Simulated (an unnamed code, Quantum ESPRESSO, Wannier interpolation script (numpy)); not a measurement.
**YSb: intrinsic spin Hall effect**

Aim: the intrinsic spin Hall conductivity of YSb and its change with filling.

Method: PBE, plane waves, spinors with spin–orbit coupling; Wannier interpolation on the unnamed code's states.

The database entry behind the starting cell differs from later determinations by our own check (about 0.5 % long), so it need not match the best structure at ambient conditions.

**1. Starting point**

It takes space group Fm-3m (No. 225, cubic). Conventional cell: a = 6.190 Å, b = 6.190 Å, c = 6.190 Å, α = 90.00°, β = 90.00°, γ = 90.00°. Y has 6 Sb at 3.10 Å nearest. Nearest to Sb lie 6 Y at 3.10 Å. Farther neighbours are not listed.

The cell is taken from the Crystallography Open Database. 

**2. Self-consistent run**

A spin Hall current needs spin–orbit coupling here, so the states are spinors from the start. The run fixes the density and the energy scale for the windows of the Wannier step. A path through the zone is solved too, as a test for the model.

Contents of input.yaml:

```yaml
crystal:
  lattice:
    - [0.0, 3.095, 3.095]
    - [3.095, 0.0, 3.095]
    - [3.095, 3.095, 0.0]
  atoms:
    - { symbol: "Y", position: [0.5, 0.5, 0.5] }
    - { symbol: Sb, position: [0.0, 0.0, 0.0] }
kpoints:
  mp_grid: { grid: [6, 6, 6] }
  band_path:
    path:
      - [0.0, 0.0, 0.0]
      - [0.5, 0.0, 0.5]
      - [0.625, 0.25, 0.625]
      - [0.375, 0.375, 0.75]
      - [0.0, 0.0, 0.0]
      - [0.5, 0.5, 0.5]
    npoints: 15
scf:
  occupations: { method: fermi_dirac, width: 0.05 }
  n_extra_bands: 20
  max_iter: 120
  mixing: { algorithm: anderson, beta: 0.2 }
hamiltonian:
  xc: pbe
magnetization:
  noncollinear: true
  spin_orbit: true
output:
  write_bands: true
  eigenvalues: true
checkpoint:
  write: ck
accuracy: high
```

Command:

```
dft run input.yaml --threads 2 --pin off --max-ram 6144MiB --backend cpu --events-out ev --progress --plain --runs-dir out
```

Numbers of over 12 decimals in the logs are rounded to 6 here.

What it wrote:

```text
scf.n_extra_bands = 20 over 26 filled bands (N_el = 26.0): the run solves 46 bands
Engine: dft, aarch64-unknown-linux-gnu
Pseudopotentials: kind: paw_fr
Pseudopotential: Y, paw_fr, valence charge 11, recommended cutoff 420 eV (normal), Y.paw#standard-fr
Pseudopotential: Sb, paw_fr, valence charge 15, recommended cutoff 420 eV (normal), Sb.paw#standard-fr
Functional definition: PBE
  parameter kappa = 0.804
  parameter beta = 0.066725
  exchange = pbe_x(kappa = kappa, mu = beta*pi^2/3)
  correlation = pbe_c(beta = beta)
non-collinear run that drives no moment, with spin-orbit: no starting moment large enough to seed its density (crystal.atoms[].spin), no starting occupations that ask for one, no magnetisation constraint and no magnetic field, so the semilocal B_xc is pinned to zero
Crystal: 2 atoms, lattice volume = 59.294 Å³
Basis set: ecut = 420 eV, 1139 PW (Γ)
Bands: 46, of which v1, the nominal top of the filled ones, is band 26 counted from 1 (25 counted from 0)
Symmetry: 48 space group operations + 48 with time reversal
Magnetic group: BNS 225.117 (UNI 1619), of the structure as read, at distance tolerance 3.9e-5 Å
k-points: 16 of 216
Projection manifold: j_resolved (fully-relativistic pseudo-atomic orbitals)
Non-local potential: Y, projectors of the file, l = 0: 3, l = 1: 4, l = 2: 4, l = 3: 2
Non-local potential: Sb, projectors of the file, l = 0: 2, l = 1: 4, l = 2: 4, l = 3: 4
PAW form: soft (Blöchl's): semilocal exchange-correlation on the pseudo side does not see the compensation charge
PAW one-centre angular grid: Y, 590 points (default); XC on 64 Gauss nodes
PAW one-centre angular grid: Sb, 590 points (default); XC on 96 Gauss nodes
Initial density: superposition of atomic densities (chi_scale 0.1, normalization cell, long waves kept (reshape's long-wave potential 0.00 eV rms))
Initial wavefunctions: pseudopotential atomic-orbital guess
Functional: x = pbe(κ = 0.804, μ = 0.219515), c = pbe(β = 0.066725)
SCF iter   1: F=—  HF=-10338.789656 eV  |F-HF|=—  |Δ(HF+E_count)|=         —  Δρ=2.79e-2  dr2=5.42e-1  dr2_m=0.00e0 (ungated)  ethr=3.10e-3  |M|=0.00e0 ∫|m|=0.00e0 μB  |m|>n=0.0e0 m-floor=0.0e0 τ_xc=0.0e0  β_m=0.20  ⟨swp⟩=7.7  Hψ=1945  notcnv=0  defer=82
preconditioner: auto → none  [insulator: Δε(μ)=0.273 eV  Ē_g=9.303 eV  σ=0.050 eV  W_gap=0.86  n_scr=14 (ndim 8)  ℏωp=13.6 eV  f_vac=0.000  D(μ)=0.21/eV (n_scr^D=0)  ε∞_Penn≈3.1]
SCF iter   2: F=—  HF=-10338.670166 eV  |F-HF|=—  |Δ(HF+E_count)|=   1.19e-1  Δρ=1.90e-2  dr2=1.83e-1  dr2_m=0.00e0 (ungated)  ethr=2.09e-3  |M|=0.00e0 ∫|m|=0.00e0 μB  |m|>n=0.0e0 m-floor=0.0e0 τ_xc=0.0e0  β_m=0.20  ⟨swp⟩=1.9  Hψ=481  notcnv=0  defer=182  κ⁻¹=1.0e0(r=1)
SCF iter   3: F=—  HF=-10338.645759 eV  |F-HF|=—  |Δ(HF+E_count)|=   2.44e-2  Δρ=1.06e-2  dr2=4.55e-2  dr2_m=0.00e0 (ungated)  ethr=7.04e-4  |M|=0.00e0 ∫|m|=0.00e0 μB  |m|>n=0.0e0 m-floor=0.0e0 τ_xc=0.0e0  β_m=0.20  ⟨swp⟩=2.2  Hψ=541  notcnv=0  defer=186  κ⁻¹=2.3e-3(r=2)
SCF iter   4: F=—  HF=-10338.657742 eV  |F-HF|=—  |Δ(HF+E_count)|=   1.20e-2  Δρ=3.39e-3  dr2=3.34e-3  dr2_m=0.00e0 (ungated)  ethr=1.75e-4  |M|=0.00e0 ∫|m|=0.00e0 μB  |m|>n=0.0e0 m-floor=0.0e0 τ_xc=0.0e0  β_m=0.20  ⟨swp⟩=3.0  Hψ=502  notcnv=0  defer=186  κ⁻¹=1.6e-4(r=3)
SCF iter   5: F=—  HF=-10338.659452 eV  |F-HF|=—  |Δ(HF+E_count)|=   1.71e-3  Δρ=1.50e-3  dr2=5.87e-4  dr2_m=0.00e0 (ungated)  ethr=1.29e-5  |M|=0.00e0 ∫|m|=0.00e0 μB  |m|>n=0.0e0 m-floor=0.0e0 τ_xc=0.0e0  β_m=0.20  ⟨swp⟩=1.9  Hψ=306  notcnv=0  defer=186  κ⁻¹=2.8e-5(r=4)
SCF iter   6: F=—  HF=-10338.659383 eV  |F-HF|=—  |Δ(HF+E_count)|=   6.90e-5  Δρ=2.08e-4  dr2=2.29e-5  dr2_m=0.00e0 (ungated)  ethr=2.26e-6  |M|=0.00e0 ∫|m|=0.00e0 μB  |m|>n=0.0e0 m-floor=0.0e0 τ_xc=0.0e0  β_m=0.20  ⟨swp⟩=2.0  Hψ=466  notcnv=0  defer=186  κ⁻¹=1.4e-7(r=5)
SCF iter   7: F=—  HF=-10338.659371 eV  |F-HF|=—  |Δ(HF+E_count)|=   1.18e-5  Δρ=5.68e-5  dr2=4.40e-6  dr2_m=0.00e0 (ungated)  ethr=8.81e-8  |M|=0.00e0 ∫|m|=0.00e0 μB  |m|>n=0.0e0 m-floor=0.0e0 τ_xc=0.0e0  β_m=0.20  ⟨swp⟩=2.0  Hψ=572  notcnv=0  defer=186  κ⁻¹=2.6e-9(r=6)
SCF iter   8: F=—  HF=-10338.659370 eV  |F-HF|=—  |Δ(HF+E_count)|=   8.76e-7  Δρ=3.77e-5  dr2=1.45e-6  dr2_m=0.00e0 (ungated)  ethr=1.69e-8  |M|=0.00e0 ∫|m|=0.00e0 μB  |m|>n=0.0e0 m-floor=0.0e0 τ_xc=0.0e0  β_m=0.20  ⟨swp⟩=1.5  Hψ=290  notcnv=0  defer=186  κ⁻¹=9.9e-10(r=7)
SCF iter   9: F=-10338.659370 eV  HF=-10338.659370 eV  |F-HF|=9.08e-9  |Δ(HF+E_count)|=   4.02e-7  Δρ=5.59e-6  dr2=1.84e-8  dr2_m=0.00e0 (ungated)  ethr=3.85e-10  |M|=0.00e0 ∫|m|=0.00e0 μB  |m|>n=0.0e0 m-floor=0.0e0 τ_xc=0.0e0  ⟨swp⟩=9.8  Hψ=1774  notcnv=0
SCF 1 converged in 9 iterations: F = -10338.659370 eV  dr2 = 1.84e-8
  greatest PAW one-centre occupation: 0.995 electrons in one spin orbital (limit 2), on the Sb atom at site 1 (counted from 0), in its partial waves of l = 2
NSCF: frozen V_eff on 76 k-points
SCF converged after 9 iterations
Stability not checked: this state was not tested for a lower state beside it, because the mixer in use, unlike msr1, does not test its closes by its own steps (another_mixer; see scf.mixing.algorithm and scf.lower_state_search)
Magnetization: |M| = 0.0000 μB,  M = (+0.0000, +0.0000, +0.0000) μB
Absolute magnetization: 0.0000 μB (∫|m|)
  site 0: m = (+0.0000, +0.0000, +0.0000) μB, |m| = 0.0000 μB  (R = 1.28 Å)
  site 1: m = (+0.0000, +0.0000, +0.0000) μB, |m| = 0.0000 μB  (R = 1.28 Å)
Free energy (F): -10338.659370 eV
Harris-Foulkes:  -10338.659370 eV  (|F-HF|=9.08e-9)
Internal energy: -10338.655517 eV  (E = F + TS)
E sigma→0 (E₀):  -10338.657443 eV
Entropy (-TS):   -0.003853 eV (-1.926 meV/atom)
Fermi energy:    9.923140 eV
--- Per-component energies (eV) ---
  E_band       = -271.482115
  E_kinetic    = 513.409588
  E_local      = -2216.256750  (includes V_loc(G=0)·N_el)
  E_nonlocal   = 413.259870
  E_hartree    = 932.985670
  E_xc         = -312.883246
  E_vxc        = -296.813339  (∫ρ·V_xc dr)
  E_paw        = -7405.734660  (= ΣΔE_a)
  E_vpaw       = -551.057823  (= ΣTr[D̂ρ^β])
  E_aug_tail   = 0.000002  (compensation charges beyond the density's cutoff)
  E_ewald      = -2263.435992
  E_smearing   = -0.003853  (= −TS)
  E_closure    = 0.000000  (closes the sum)
  Σ components = -10338.659370   (vs F -10338.659370, Δ=0.00e0)
--- Band table (eV; the first three rows and the last of 16) ---
  k-point 0: bands = [... 22 lower, 11.0095, 11.0095, 11.0095, 11.0095, 11.1108, 11.1108, 11.1108, 11.1108, ... 16 higher]
  k-point 1: bands = [... 22 lower, 9.4430, 9.4430, 9.6894, 9.6894, 11.5043, 11.5043, 11.5137, 11.5137, ... 16 higher]
  k-point 2: bands = [... 22 lower, 8.4448, 8.4448, 8.7088, 8.7088, 12.1428, 12.1428, 12.3133, 12.3133, ... 16 higher]
  k-point 15: bands = [... 22 lower, 7.9492, 7.9492, 8.2045, 8.2045, 11.3859, 11.3859, 12.7662, 12.7662, ... 16 higher]
```

Elapsed: 16 s, on 2 threads of Arm Neoverse V1, shared host; peak memory 0.52 GiB; 32 s of CPU time.

Numbers from this step:

| Quantity | Value |
| --- | --- |
| Fermi energy | 9.923 eV |

The run, held to time reversal, converged; its Fermi energy lies at 9.92 eV on this program's zero.

**3. Overlaps and projections**

Hall sums need up to millions of k-points, far too many to solve directly. Wannier functions carry the Hamiltonian from a coarse mesh to any point. States in the frozen window are kept exactly on the mesh, and the wide outer window gives the s and p orbitals states to project on.

Trial orbitals: Y 5s, Y 5p, Y 4d, Sb 5s and Sb 5p (26 spinor functions). The windows are counted from the Fermi energy of the run before: outer to 26.0 eV above it, frozen to 3.0 eV.

input.yaml, the sections that differ from step 2:

```yaml
kpoints:
  mp_grid: { grid: [6, 6, 6] }
checkpoint:
  read: ck
output:
  wannier:
    kmesh: [4, 4, 4]
    projections:
      - { species: "Y", l: s, shell: 5 }
      - { species: "Y", l: p, shell: 5 }
      - { species: "Y", l: d, shell: 4 }
      - { species: Sb, l: s, shell: 5 }
      - { species: Sb, l: p, shell: 5 }
    seedname: w
    disentanglement: { window: [0.04, 35.9], frozen_window: [0.04, 12.92] }
# crystal, scf, hamiltonian, magnetization, accuracy: as in step 2
```

What it wrote:

```text
Y: the file doesn't list 5p, so it is added from the neutral free atom; the dataset's partial waves leave at most 1.2e-3 of an orbital's norm unspanned inside its sphere
[...]
Crystal: 2 atoms, lattice volume = 59.294 Å³
Basis set: ecut = 420 eV, 1139 PW (Γ)
Bands: 46, of which v1, the nominal top of the filled ones, is band 26 counted from 1 (25 counted from 0)
Symmetry: 48 space group operations + 48 with time reversal
[...]
k-points: 16 of 216
Projection manifold: j_resolved (fully-relativistic pseudo-atomic orbitals)
[...]
Stability of the state it starts from, as read at its close in the noncollinear treatment: not read, because the mixer in use, unlike msr1, does not test its closes by its own steps (another_mixer)
[...]
iter 1 solved again at ethr=3.40e-7 eV; its pass at ethr=3.10e-3 eV (dr2=8.83e-5 eV) is discarded
SCF iter   1: F=—  HF=-10338.659369 eV  |F-HF|=—  |Δ(HF+E_count)|=         —  Δρ=5.64e-6  dr2=1.77e-8  dr2_m=0.00e0 (ungated)  ethr=3.40e-7  |M|=0.00e0 ∫|m|=0.00e0 μB  |m|>n=0.0e0 m-floor=0.0e0 τ_xc=0.0e0  β_m=0.20  ⟨swp⟩=5.4  Hψ=2977  notcnv=0
eigensolver tolerance schedule: the retry pair's looser diagonalisation over-reported the residual by 4981.05 of it (diagonalisation noise at 1.20 of the residual, at the tolerance the schedule requests for it); recorded, not acted on — ethr = c·dr2/N_el stays at c = 1.0e-1
[...]
spin=Noncollinear: Kerker preconditioning applied to the charge; magnetization (m_x, m_y, m_z) channels mix plain (no charge-response kernel on spin).
SCF iter   2: F=-10338.659370 eV  HF=-10338.659370 eV  |F-HF|=5.95e-9  |Δ(HF+E_count)|=   3.24e-7  Δρ=4.78e-6  dr2=1.33e-8  dr2_m=0.00e0 (ungated)  ethr=6.82e-11  |M|=0.00e0 ∫|m|=0.00e0 μB  |m|>n=0.0e0 m-floor=0.0e0 τ_xc=0.0e0  ⟨swp⟩=7.9  Hψ=1408  notcnv=0
SCF 1 converged in 2 iterations: F = -10338.659370 eV  dr2 = 1.33e-8
[...]
NSCF: frozen V_eff on 11 k-points
the Wannier pass solved 11 of the 64 points of its mesh, and has the states at the others by symmetry: states obtained by the crystal's operations at points that were solved too leave a residual of 1.59e-13 eV (read by the count's bands and the next), within 6.67e-6 eV
[...]
SCF converged after 2 iterations
[...]
Magnetization: |M| = 0.0000 μB,  M = (+0.0000, +0.0000, +0.0000) μB
Absolute magnetization: 0.0000 μB (∫|m|)
  site 0: m = (+0.0000, +0.0000, +0.0000) μB, |m| = 0.0000 μB  (R = 1.28 Å)
  site 1: m = (+0.0000, +0.0000, +0.0000) μB, |m| = 0.0000 μB  (R = 1.28 Å)
Free energy (F): -10338.659370 eV
[...]
Internal energy: -10338.655517 eV  (E = F + TS)
E sigma→0 (E₀):  -10338.657443 eV
Entropy (-TS):   -0.003853 eV (-1.926 meV/atom)
Fermi energy:    9.923141 eV
[...]
--- Band table (eV; the first three rows and the last of 16) ---
  k-point 0: bands = [... 22 lower, 11.0095, 11.0095, 11.0095, 11.0095, 11.1108, 11.1108, 11.1108, 11.1108, ... 16 higher]
  k-point 1: bands = [... 22 lower, 9.4430, 9.4430, 9.6894, 9.6894, 11.5043, 11.5043, 11.5137, 11.5137, ... 16 higher]
  k-point 2: bands = [... 22 lower, 8.4447, 8.4447, 8.7088, 8.7088, 12.1428, 12.1428, 12.3133, 12.3133, ... 16 higher]
  k-point 15: bands = [... 22 lower, 7.9492, 7.9492, 8.2045, 8.2045, 11.3860, 11.3860, 12.7662, 12.7662, ... 16 higher]
```

The job ended after 29 s (2 threads; peak memory 0.73 GiB; 54 s of CPU time).

The run wrote the overlaps, projections and energies for the next step.

(Continued in part 2 of 2.)

[Logs and program files are shortened in this print: banners, set-up blocks, solver, clock and traceback lines can be left out without a mark of their own.]

[Logs are printed without paths, hosts, clocks, repeated set-up lines and the standing remarks that a program may print on its own settings, such as how far it seeks lower states.]

[Hosts, paths, dates, database ids (printed as entryN), source tags and the programs' standing remarks are cut or masked in the printed files.]

[Where a cell is said to come from a database of computed structures, the database is the Materials Project.]

[Lattice constants of own cells that a recipe calls measured were typed without a cited source.]

[This study's Quantum ESPRESSO runs used version 7.5.]
